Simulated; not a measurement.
# AlP (F-43m): the host for defect calculations, part 2 of 2

Aim: the runs on the perfect crystal AlP (F-43m) that a defect calculation needs first.

Plane-wave PAW DFT, PBE; relaxation of the host's cell and atoms (the session's first sound run).

So far. Step 3 (Dielectric tensors of the host): The electronic dielectric tensor is isotropic, 8.12. The static dielectric tensor is isotropic, 10.38. The relaxed cell has a = 5.507 Å (conventional setting).

The structure was built from a prototype and need not be the compound's stable phase.

## (4) Primitive cell on a dense mesh

A dense mesh gives the host's converged energy, against which the supercell's sampling is tested.

This step: plane-wave PAW DFT, PBE; single point of the host's primitive cell on a dense mesh.

Input file dense/input.yaml:

```yaml
crystal:
  lattice:
    - [0.0, 2.7535295699, 2.7535295699]
    - [2.7535295699, 0.0, 2.7535295699]
    - [2.7535295699, 2.7535295699, 0.0]
  atoms:
    - { symbol: Al, position: [0.0, 0.0, 0.0] }
    - { symbol: P, position: [0.25, 0.25, 0.25] }
basis:
  ecutwfc: 420
  xc_grid: 2
hamiltonian:
  xc: pbe
kpoints:
  mp_grid: { grid: [9, 9, 9] }
scf:
  occupations: { method: fermi_dirac, width: 0.01 }
  max_iter: 80
```

Started as:

```
> dft run input.yaml --threads 4 --pin off --max-ram 9420MiB --backend cpu --events-out ev --progress --plain --runs-dir out
```

Numbers of over 12 decimals in the logs are rounded to 6 here.

The log of the run:

```text
[...]
Crystal: 2 atoms, lattice volume = 41.754 Å³
Basis set: ecut = 420 eV, 869 PW (Γ), exchange–correlation on 54×54×54 points (8 copies of the dense FFT grid, shifted against one another)
Bands: 8, of which v1, the nominal top of the filled ones, is band 4 counted from 1 (3 counted from 0)
Symmetry: 24 space group operations
[...]
k-points: 35 of 729 (time reversal used)
[...]
SCF iter   1: F=—  HF=-1294.444140 eV  |F-HF|=—  |Δ(HF+E_count)|=         —  Δρ=1.36e-3  dr2=1.31e-3  ethr=1.77e-3  ⟨swp⟩=6.3  Hψ=2695  notcnv=0
[...]
SCF iter   6: F=-1294.443905 eV  HF=-1294.443905 eV  |F-HF|=1.18e-11  |Δ(HF+E_count)|=   3.57e-9  Δρ=6.47e-7  dr2=1.57e-10  ethr=1.80e-10  ⟨swp⟩=1.0  Hψ=842  notcnv=0
SCF 1 converged in 6 iterations: F = -1294.443905 eV  dr2 = 1.57e-10
[...]
SCF converged after 6 iterations
Free energy (F): -1294.443905 eV
[...]
Internal energy: -1294.443905 eV  (E = F + TS)
E sigma→0 (E₀):  -1294.443905 eV
Fermi energy:    5.649052 eV
[...]
```

The job ended after 0.45 s (4 threads of Arm Neoverse V1, shared host; peak memory 0.28 GiB).

## (5) Self-consistent run

This step: plane-wave PAW DFT, PBE; single point of the defect-free supercell, a test of its k-points.

System of this step: AlP (F-43m). The cell holds 64 atoms: 32 Al and 32 P. Cell: a = 11.014 Å, b = 11.014 Å, c = 11.014 Å, α = 90.0°, β = 90.0°, γ = 90.0°.

Input file pristine.sampling/input.yaml:

```yaml
crystal:
  lattice:
    - [11.0141182796, 0.0, 0.0]
    - [0.0, 0.0, -11.0141182796]
    - [0.0, 11.0141182796, 0.0]
  atoms:
    - { symbol: Al, position: [0.0, 0.0, 0.0] }
    - { symbol: Al, position: [0.0, 0.25, 0.25] }
    - { symbol: Al, position: [0.25, 0.0, 0.25] }
    - { symbol: Al, position: [0.25, 0.25, 0.0] }
    - { symbol: P, position: [0.125, 0.125, 0.375] }
    - { symbol: P, position: [0.125, 0.375, 0.125] }
    - { symbol: P, position: [0.375, 0.125, 0.125] }
    - { symbol: P, position: [0.375, 0.375, 0.375] }
    - { symbol: Al, position: [0.0, 0.0, 0.5] }
    - { symbol: Al, position: [0.0, 0.25, 0.75] }
    - { symbol: Al, position: [0.25, 0.0, 0.75] }
    - { symbol: Al, position: [0.25, 0.25, 0.5] }
    - { symbol: P, position: [0.125, 0.125, 0.875] }
    - { symbol: P, position: [0.125, 0.375, 0.625] }
    - { symbol: P, position: [0.375, 0.125, 0.625] }
    - { symbol: P, position: [0.375, 0.375, 0.875] }
    - { symbol: Al, position: [0.0, 0.5, 0.0] }
    - { symbol: Al, position: [0.0, 0.75, 0.25] }
    - { symbol: Al, position: [0.25, 0.5, 0.25] }
    - { symbol: Al, position: [0.25, 0.75, 0.0] }
    - { symbol: P, position: [0.125, 0.625, 0.375] }
    - { symbol: P, position: [0.125, 0.875, 0.125] }
    - { symbol: P, position: [0.375, 0.625, 0.125] }
    - { symbol: P, position: [0.375, 0.875, 0.375] }
    - { symbol: Al, position: [0.0, 0.5, 0.5] }
    - { symbol: Al, position: [0.0, 0.75, 0.75] }
    - { symbol: Al, position: [0.25, 0.5, 0.75] }
    - { symbol: Al, position: [0.25, 0.75, 0.5] }
    - { symbol: P, position: [0.125, 0.625, 0.875] }
    - { symbol: P, position: [0.125, 0.875, 0.625] }
    - { symbol: P, position: [0.375, 0.625, 0.625] }
    - { symbol: P, position: [0.375, 0.875, 0.875] }
    - { symbol: Al, position: [0.5, 0.0, 0.0] }
    - { symbol: Al, position: [0.5, 0.25, 0.25] }
    - { symbol: Al, position: [0.75, 0.0, 0.25] }
    - { symbol: Al, position: [0.75, 0.25, 0.0] }
    - { symbol: P, position: [0.625, 0.125, 0.375] }
    - { symbol: P, position: [0.625, 0.375, 0.125] }
    - { symbol: P, position: [0.875, 0.125, 0.125] }
    - { symbol: P, position: [0.875, 0.375, 0.375] }
    - { symbol: Al, position: [0.5, 0.0, 0.5] }
    - { symbol: Al, position: [0.5, 0.25, 0.75] }
    - { symbol: Al, position: [0.75, 0.0, 0.75] }
    - { symbol: Al, position: [0.75, 0.25, 0.5] }
    - { symbol: P, position: [0.625, 0.125, 0.875] }
    - { symbol: P, position: [0.625, 0.375, 0.625] }
    - { symbol: P, position: [0.875, 0.125, 0.625] }
    - { symbol: P, position: [0.875, 0.375, 0.875] }
    - { symbol: Al, position: [0.5, 0.5, 0.0] }
    - { symbol: Al, position: [0.5, 0.75, 0.25] }
    - { symbol: Al, position: [0.75, 0.5, 0.25] }
    - { symbol: Al, position: [0.75, 0.75, 0.0] }
    - { symbol: P, position: [0.625, 0.625, 0.375] }
    - { symbol: P, position: [0.625, 0.875, 0.125] }
    - { symbol: P, position: [0.875, 0.625, 0.125] }
    - { symbol: P, position: [0.875, 0.875, 0.375] }
    - { symbol: Al, position: [0.5, 0.5, 0.5] }
    - { symbol: Al, position: [0.5, 0.75, 0.75] }
    - { symbol: Al, position: [0.75, 0.5, 0.75] }
    - { symbol: Al, position: [0.75, 0.75, 0.5] }
    - { symbol: P, position: [0.625, 0.625, 0.875] }
    - { symbol: P, position: [0.625, 0.875, 0.625] }
    - { symbol: P, position: [0.875, 0.625, 0.625] }
    - { symbol: P, position: [0.875, 0.875, 0.875] }
basis:
  ecutwfc: 420
  xc_grid: 2
hamiltonian:
  xc: pbe
kpoints:
  mp_grid: { grid: [1, 1, 1] }
scf:
  occupations: { method: fermi_dirac, width: 0.01 }
  max_iter: 80
```

The log of the run:

```text
[...]
Crystal: 64 atoms, lattice volume = 1336.132 Å³
Basis set: ecut = 420 eV, 26001 PW (Γ), exchange–correlation on 150×150×150 points (8 copies of the dense FFT grid, shifted against one another)
Bands: 192, of which v1, the nominal top of the filled ones, is band 128 counted from 1 (127 counted from 0)
Symmetry: 768 space group operations
[...]
k-points: 1
[...]
SCF iter   1: F=—  HF=-41419.027348 eV  |F-HF|=—  |Δ(HF+E_count)|=         —  Δρ=6.87e-4  dr2=5.95e-3  ethr=1.77e-3  ⟨swp⟩=7.0  Hψ=918  notcnv=0  defer=36
[...]
SCF iter   3: F=—  HF=-41419.014321 eV  |F-HF|=—  |Δ(HF+E_count)|=   1.02e-3  Δρ=5.02e-5  dr2=3.36e-5  ethr=6.21e-7  ⟨swp⟩=2.0  Hψ=262  notcnv=0  defer=14
automatic band count: iteration 3 solves 148 bands in place of 192: the levels show a gap, and the empty bands left out lie too high to hold charge; the band table lists the bands solved (type scf.n_extra_bands for more)
SCF iter   4: F=—  HF=-41419.013725 eV  |F-HF|=—  |Δ(HF+E_count)|=   5.96e-4  Δρ=1.92e-5  dr2=6.26e-6  ethr=1.31e-8  ⟨swp⟩=2.0  Hψ=230  notcnv=0  defer=14
[...]
SCF iter   6: F=-41419.013736 eV  HF=-41419.013736 eV  |F-HF|=3.49e-9  |Δ(HF+E_count)|=   1.47e-7  Δρ=1.10e-6  dr2=1.15e-8  ethr=1.10e-10  ⟨swp⟩=1.0  Hψ=414  notcnv=0
SCF 1 converged in 6 iterations: F = -41419.013736 eV  dr2 = 1.15e-8
[...]
SCF converged after 6 iterations
Free energy (F): -41419.013736 eV
[...]
Internal energy: -41419.013736 eV  (E = F + TS)
E sigma→0 (E₀):  -41419.013736 eV
Fermi energy:    5.641927 eV
[...]
```

Wall time 4 s (4 threads); peak memory 1 GiB; 15 s of CPU time.

Numbers from this step:

```yaml
energy_over_dense_mesh: 0.04986 eV/atom
```

## (6) Summary of results

```yaml
primitive_cell_vectors_lengths: 3.894, 3.894, 3.894 Å
electronic_dielectric_constant: 8.12
static_dielectric_constant: 10.38
gap_on_the_k_mesh_of_the_response_run_pbe: 1.63 eV
energy_an_atom_at_the_zone_centre_alone_less_that_on_the_dense_mesh: 0.050 eV
```

In words: Step 2: The cell grew by 2.4 % in volume. The k-mesh can miss the band edges, so this gap is an upper bound at this level. All at zero temperature.

[Logs are printed without paths, hosts, clocks, repeated set-up lines and the standing remarks that a program may print on its own settings, such as how far it seeks lower states.]

[Hosts, paths, dates, database ids (printed as entryN), source tags and the programs' standing remarks are cut or masked in the printed files.]

[Runs of the host that timed out are not shown.]

[For some hosts the program warned that the k-mesh of the response run may be too coarse for force constants and the static dielectric constant; such warnings are not always shown.]

[The program warned that the k-mesh of a response run behind this text may be too coarse: force constants, and the static dielectric constant and all else formed from them, are not shown converged.]
